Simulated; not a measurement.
# Sr_Al (−1) in a 72-atom cell of AlN (P6_3mc), part 2 of 2

One charge state (−1) of a substitutional impurity in AlN (P6_3mc), run in a cell of 72 host atoms with 1 Al taken out and 1 Sr put in.

Plane-wave PAW DFT, r2SCAN; relaxation and single points of a defect supercell at fixed charge in a uniform background.

So far: The structure; Relaxation, r2SCAN.

### Step 2. Relaxation, r2SCAN (continued)

Level of this step: plane-wave PAW DFT, r2SCAN; relaxation of all atoms of a defect supercell at fixed charge in a uniform background; PAW set soft_1.

Relaxation path:

```csv
step,energy less that of the first step (eV),largest force component (eV/Å)
1,0.0000,13.3916
2,-6.7674,5.1099
3,-9.0090,0.6132
4,-8.9138,1.8061
5,-9.1180,0.1097
6,-9.1248,0.2317
7,-9.1258,0.2063
8,-9.1315,0.0137
9,-9.1315,0.0136
```

Relaxation step 4 was tried and not accepted.

The atoms that moved most (Å, from the sites as typed, ahead of the random displacement, the mean shift of all atoms taken out):

```
atom      dx      dy      dz  length
 N40   0.002  -0.001   0.520   0.520
 N35   0.273  -0.159  -0.158   0.354
 N43  -0.004   0.316  -0.157   0.353
 N11  -0.275  -0.155  -0.157   0.352
Al37   0.030  -0.017   0.122   0.127
Al13  -0.031  -0.017   0.121   0.126
Al45  -0.001   0.036   0.121   0.126
 N15  -0.062  -0.032   0.094   0.117
```

The largest force component ends at 0.0136 eV/Å, within the tolerance of 0.02 eV/Å. The energy fell by 9.13 eV, counted from the randomly displaced start.

Neighbours of Sr34 at the end:

| atom | distance (Å) |
| --- | --- |
| N35 | 2.260 |
| N43 | 2.271 |
| N11 | 2.272 |
| N40 | 2.334 |
| Al37 | 3.113 |
| Al45 | 3.120 |
| Al13 | 3.121 |
| Al58 | 3.132 |
| Al26 | 3.132 |
| Al66 | 3.136 |
| Al2 | 3.138 |
| Al42 | 3.145 |
| Al10 | 3.145 |
| N36 | 3.171 |

### Step 3. Single point

The relaxed structure is kept and the sampling changed to a 2×2×2 shifted mesh. This run also reports how far each state near the gap is spread.

The sampling is now a 2×2×2 shifted mesh.

The input, qm1.point/input.yaml:

```yaml
crystal:
  checkpoint: "../qm1.relax.run"
  host: checkpoint
total_charge: -1
basis:
  ecutwfc: 500
  xc_grid: 2
hamiltonian:
  xc: r2scan
  pseudopotentials: { kind: paw, paw: { folder: soft_1 } }
kpoints:
  mp_grid: { grid: [2, 2, 2], shift: [0.5, 0.5, 0.5] }
scf:
  occupations: { method: fermi_dirac, width: 0.01 }
  max_iter: 100
output:
  forces: true
  eigenvalues: true
  charged_corrections:
    epsilon: [4.49, 4.49, 4.72]
    static_epsilon: [8.15, 8.15, 9.65]
    defect_position: [0.444444, 0.555556, 0.499602]
  eigenstates: { localisation: true }
  populations: true
  band_densities: [{ bands: [v1, v1] }, { bands: [c1, c1] }]
  write_density: true
  write_potential: true
  volumetric_format: npy
  elf: true
checkpoint:
  read: "../qm1.relax.run"
  write: "../qm1.point.run"
  compress: false
  write_wavefunctions: false
  write_every: 100000
```

Launch:

```bash
dft run input.yaml --threads 4 --pin off --max-ram 7536MiB --backend cpu --events-out ev --progress --plain --runs-dir out
```

Numbers of over 12 decimals in the logs are rounded to 6 here.

Log:

```text
[...]
crystal.checkpoint: the structure is that of <dir>, a `relax` run, at its step 9: its result, under r2scan at a charge of -1 e; 72 atoms read, 0 with a starting moment; crystal.structure_sha256 for this input is
[...]
Crystal: 72 atoms, lattice volume = 748.907 Å³
Basis set: ecut = 500 eV, 18913 PW (Γ), exchange–correlation on 144×144×150 points (8 copies of the dense FFT grid, shifted against one another)
Bands: 220, of which v1, the nominal top of the filled ones, is band 148 counted from 1 (147 counted from 0)
Symmetry: 1 space group operations
[...]
k-points: 4 of 8 (time reversal used)
[...]
SCF iter   6: F=-36425.849118 eV  HF=-36425.849118 eV  |F-HF|=1.03e-8  |Δ(HF+E_count)|=   3.62e-7  Δρ=2.71e-6  dr2=3.97e-8  dr2_τ=4.27e-9  ethr=3.38e-11  ⟨swp⟩=12.0  Hψ=6810  notcnv=0
SCF 1 converged in 6 iterations: F = -36425.849118 eV  dr2 = 3.97e-8
[...]
SCF converged after 6 iterations
Free energy (F): -36425.849118 eV
[...]
Internal energy: -36425.849118 eV  (E = F + TS)
E sigma→0 (E₀):  -36425.849118 eV
Fermi energy:    10.324406 eV
[...]
--- Forces (eV/Å), atoms counted from 1 ---
  atom   1  Al     0.02141890    -0.01476073    -0.02962867
  atom   2  Al     0.00481340     0.01226042    -0.00771569
  [... 7 atoms left out ...]
  atom  10  Al    -0.03872408     0.01545015    -0.00944731
  atom  11  N      0.06587591    -0.02171007     0.03223899
  [... 14 atoms left out ...]
  atom  26  Al    -0.02958449     0.02325341    -0.03196218
  [... 7 atoms left out ...]
  atom  34  Sr    -0.11145261     0.05418737    -0.08224260
  atom  35  N      0.09009517    -0.03896946     0.01543111
  atom  36  N     -0.06603593     0.02911047     0.02541062
  [... 3 atoms left out ...]
  atom  40  N     -0.05106712     0.02283967     0.08735591
  [... 1 atom left out ...]
  atom  42  Al    -0.03563295     0.01973005    -0.00779074
  atom  43  N      0.06120926    -0.03855680     0.02955298
  [... 29 atoms left out ...]
  max |Σ_I F_I| component: 2.35e-2 eV/Å
[...]
F Makov-Payne    = n/a  (the rows are of the electrons' constant alone; dft place-levels tells what screens the charge)
[...]
--- Band table (eV) ---
[...]
[... further k-points left out ...]
--- Löwdin populations: 72 sites ---
  site symbol       q [e]
     0     Al      1.8698
     1     Al      1.9127
  [... 7 atoms left out ...]
     9     Al      1.9120
    10      N      6.2075
  [... 14 atoms left out ...]
    25     Al      1.9128
  [... 7 atoms left out ...]
    33     Sr      8.0745
    34      N      6.2094
    35      N      6.0632
  [... 3 atoms left out ...]
    39      N      6.1772
  [... 1 atom left out ...]
    41     Al      1.9120
    42      N      6.2077
  [... 29 atoms left out ...]
  spilling = 0.009254 (of n_electrons = 296.000000)
--- Band densities, each state counted as filled ---
  window                                       electrons  max residual (eV)  cut levels
  bands: [v1, v1]                               2.000000             2.0e-9           0
  bands: [c1, c1]                               2.000000             1.3e-4           0
```

Wall time 83 s (4 threads of Arm Neoverse V1, shared host); peak memory 4 GiB.

Under r2SCAN at a 2×2×2 shifted mesh the largest force component on this structure is 0.11 eV/Å, so it isn't at rest in these settings.

States next to the filling edge at the first k-point, on the run's own zero (eigenstates.tsv). The participation number counts the atoms that a state is spread over, of 72; bands count from 0.

| spin | band | energy (eV) | occupation | participation | largest share on | share |
| --- | --- | --- | --- | --- | --- | --- |
| both | 142 | 6.834 | 2.00 | 32.7 | N43 | 0.09 |
| both | 143 | 6.909 | 2.00 | 32.2 | N11 | 0.08 |
| both | 144 | 7.367 | 2.00 | 10.1 | N35 | 0.21 |
| both | 145 | 7.520 | 2.00 | 7.2 | N40 | 0.32 |
| both | 146 | 7.883 | 2.00 | 8.4 | N43 | 0.22 |
| both | 147 | 7.992 | 2.00 | 6.2 | N35 | 0.32 |
| both | 148 | 12.987 | 0.00 | 53.2 | Sr34 | 0.05 |
| both | 149 | 13.081 | 0.00 | 54.1 | Sr34 | 0.05 |
| both | 150 | 13.218 | 0.00 | 58.5 | Al53 | 0.03 |
| both | 151 | 13.256 | 0.00 | 62.6 | Al1 | 0.03 |
| both | 152 | 13.382 | 0.00 | 57.8 | Sr34 | 0.05 |

Under r2SCAN at the first k-point of a 2×2×2 shifted mesh, the highest filled state is spread over 6 of 72 atoms, and the lowest empty one, 5.00 eV above it, is spread over 53 of 72 atoms.

Löwdin populations of the atoms near the centre, and their excess over far atoms of the same element, which can also hold differences between inequivalent host sites (the log counts sites from 0):

```csv
atom,distance from the centre (Å),electrons,excess
Sr34,0.08,8.075,-
N11,2.24,6.208,0.126
N35,2.24,6.209,0.128
N43,2.24,6.208,0.127
N40,2.42,6.177,0.096
N36,3.09,6.063,-0.018
Al2,3.13,1.913,0.045
Al10,3.13,1.912,0.044
```

Smooth density of the highest filled band in the ac plane at fractional y = 0.556, through the centre, with atoms of Al and N and Sr within 0.45 Å of it.

Ten steps, logarithmic in the rise over the least value, from '0' (-0.03 × 1e-2 Å⁻³) to '9' (4.58 × 1e-2 Å⁻³), each cell a mean:
```
11111111111111111111111111
11111111111111111111111111
11111111111111111111111111
11111111111111111111111111
11111111122133211111111111
12221111234454321111221111
12432111234433211112332111
11343111112211111123421111
11343111122123221113421111
11221122356356532111211111
21112344579689754321112211
43113567679689866542123322
54212578875057777642135524
54223378874114787633235534
43123257764224676433223323
22112235553113454322112212
22111123321111232211111111
12454222112222112224431111
12576421246565321246632111
24565311357776421235553111
24542111245344321112453211
23432111122112211112333211
12221111111111111111222111
11111111111111111111111111
```
Columns run along a (9.3 Å), rows up along c (10.0 Å). Atoms in or near the plane, at fractional coordinates: Al at (0.11, 0.50), N at (0.11, 0.19), Al at (0.11, 0.00), N at (0.11, 0.69), Sr at (0.45, 0.51), N at (0.45, 0.19), Al at (0.44, 0.99), N at (0.44, 0.74), Al at (0.78, 0.50), N at (0.78, 0.19), Al at (0.78, 0.00), N at (0.78, 0.69).

Smooth density of the lowest empty band in the ac plane at fractional y = 0.556, through the centre, with atoms of Al and N and Sr within 0.45 Å of it.

Values in units of 1e-2 Å⁻³, 13 rows by 16 columns, each cell a mean:
```
0.1 0.2 0.1 0.1 0.0 0.1 0.1 0.0 0.1 0.1 0.0 0.1 0.1 0.1 0.1 0.1
0.4 0.4 0.3 0.2 0.1 0.1 0.1 0.0 0.1 0.2 0.2 0.2 0.3 0.3 0.3 0.4
0.6 0.2 0.1 0.2 0.2 0.1 0.3 0.4 0.3 0.4 0.4 0.2 0.1 0.3 0.9 1.3
0.3 1.7 1.5 0.2 0.3 0.2 0.7 1.6 0.4 0.3 0.2 0.5 1.8 0.6 0.5 0.8
0.1 1.0 0.7 0.3 0.6 0.4 0.2 0.3 0.2 0.6 0.6 0.4 1.2 0.6 0.2 0.3
0.3 0.1 0.2 0.6 0.6 0.3 0.4 0.6 0.3 0.8 0.9 0.5 0.1 0.2 0.3 0.3
0.2 0.1 0.1 0.2 0.2 0.3 0.7 0.3 0.3 0.2 0.4 0.3 0.1 0.1 0.2 0.2
0.1 0.1 0.1 0.1 0.0 0.1 0.2 0.1 0.1 0.0 0.0 0.1 0.2 0.1 0.0 0.0
0.2 0.1 0.2 0.2 0.2 0.1 0.0 0.0 0.1 0.1 0.2 0.2 0.1 0.1 0.1 0.2
0.1 0.3 0.2 0.1 0.2 0.1 0.1 0.2 0.1 0.2 0.2 0.1 0.3 0.2 0.1 0.2
0.1 1.1 0.8 0.1 0.1 0.1 0.6 1.1 0.2 0.1 0.1 0.3 1.3 0.5 0.1 0.1
0.2 0.2 0.2 0.1 0.1 0.1 0.1 0.2 0.1 0.1 0.1 0.1 0.2 0.1 0.2 0.3
0.4 0.1 0.1 0.1 0.1 0.1 0.1 0.0 0.2 0.2 0.2 0.2 0.1 0.1 0.3 0.4
```
Columns run along a (9.3 Å), rows up along c (10.0 Å). Atoms in or near the plane, at fractional coordinates: Al at (0.11, 0.50), N at (0.11, 0.19), Al at (0.11, 0.00), N at (0.11, 0.69), Sr at (0.45, 0.51), N at (0.45, 0.19), Al at (0.44, 0.99), N at (0.44, 0.74), Al at (0.78, 0.50), N at (0.78, 0.19), Al at (0.78, 0.00), N at (0.78, 0.69).

Valence density in the ac plane at fractional y = 0.556, through the centre, with atoms of Al and N and Sr within 0.45 Å of it. It is the smooth field of the valence electrons, not physical close to the nuclei.

Ten even steps from '0' (0.1 e/Å³) to '9' (3.4 e/Å³), each cell a mean:
```
00000011100000011100000111
00000011000000011000000111
00000000000000000000000000
00000000000110000000000000
00000000012442000000000000
01232100026994100012321000
13785200026984100137862000
14996200002431000038983000
02563100000110000014641000
00111000001321000001110000
00000000025764100000000000
00000000037566200000000000
00000000026775100000000111
00000000002331000000000111
00000000000000000000000000
00000000000000000000000000
00000000000000000000000000
01221000002321000012321000
14885100015884100026873100
15996100026994100027983100
02563100013552000014642000
01111000001110000001210000
00000000000000000000000000
00000000000000000000000000
```
Columns run along a (9.3 Å), rows up along c (10.0 Å). Atoms in or near the plane, at fractional coordinates: Al at (0.11, 0.50), N at (0.11, 0.19), Al at (0.11, 0.00), N at (0.11, 0.69), Sr at (0.45, 0.51), N at (0.45, 0.19), Al at (0.44, 0.99), N at (0.44, 0.74), Al at (0.78, 0.50), N at (0.78, 0.19), Al at (0.78, 0.00), N at (0.78, 0.69).

From the caveats of place-levels on the r2SCAN run of this state at a 2×2×2 shifted mesh, each cut to its opening words:

- charge −1: it parts from the run at its places by a charge that spreads by about 1.5 Å along one vector (1.4 Å or more is wide), by its potential at epsilon [4.49, 4.49, [...]
- charge −1: its displacements don't fall off away from the defect: farther atoms stand 0.026 Å off the host's places

### Step 4. Results

| Quantity | Value |
| --- | --- |
| charge | −1 |
| total moment | none, the run has no spin polarisation |
| energy gained in the first finished relaxation of this state as set up | 9.13 eV, from the randomly displaced start |
| largest displacement from the ideal sites | 0.52 Å |
| neighbours of Sr34 | N 2.26, N 2.27, N 2.27, N 2.33, Al 3.11, Al 3.12, Al 3.12, Al 3.13, Al 3.13, Al 3.14, Al 3.14, Al 3.14, Al 3.14, N 3.17 Å |
| move of Sr34 off its site | 0.09 Å |
| highest filled state at the first k-point | spread over 6 of 72 atoms |
| lowest empty state at the first k-point | 5.00 eV above it, spread over 53 of 72 atoms |

**Reading.** At charge −1 the cell relaxes by 9.13 eV from its start (a figure that depends in part on that start) in its first finished relaxation; after the last one (r2SCAN) atoms stand up to 0.52 Å from the ideal sites; at the first k-point the highest filled state is spread over 6 of 72 atoms and the lowest empty one lies 5.00 eV above it. place-levels (r2SCAN) holds charge −1 at 0 μB, and puts (0/−1) at 1.10 eV above the valence top, with a gap of 4.88 eV. The energy fell by 9.132 eV from the randomly displaced start; against the sites as typed, N40 ends farthest off, by 0.52 Å, once the mean shift is taken out. Against a neutral run at the same places, place-levels reads the difference in charge as wide (1.51 Å where it is widest against the cell, wide from 1.40 Å); the carrier so read can be that of either run. Keep in mind: r2SCAN makes the gap too small and tends to spread out bound carriers; force components of up to 0.11 eV/Å remain in a run at the final settings.

[Logs are printed without paths, hosts, clocks, repeated set-up lines and the standing remarks that a program may print on its own settings, such as how far it seeks lower states.]

[Hosts, paths, dates, database ids (printed as entryN), source tags and the programs' standing remarks are cut or masked in the printed files.]

[A defect's name tells the site on which it was built; relaxed atoms can leave that site.]

[For some hosts the program warned that the k-mesh of the response run may be too coarse for force constants and the static dielectric constant; such warnings are not shown here.]
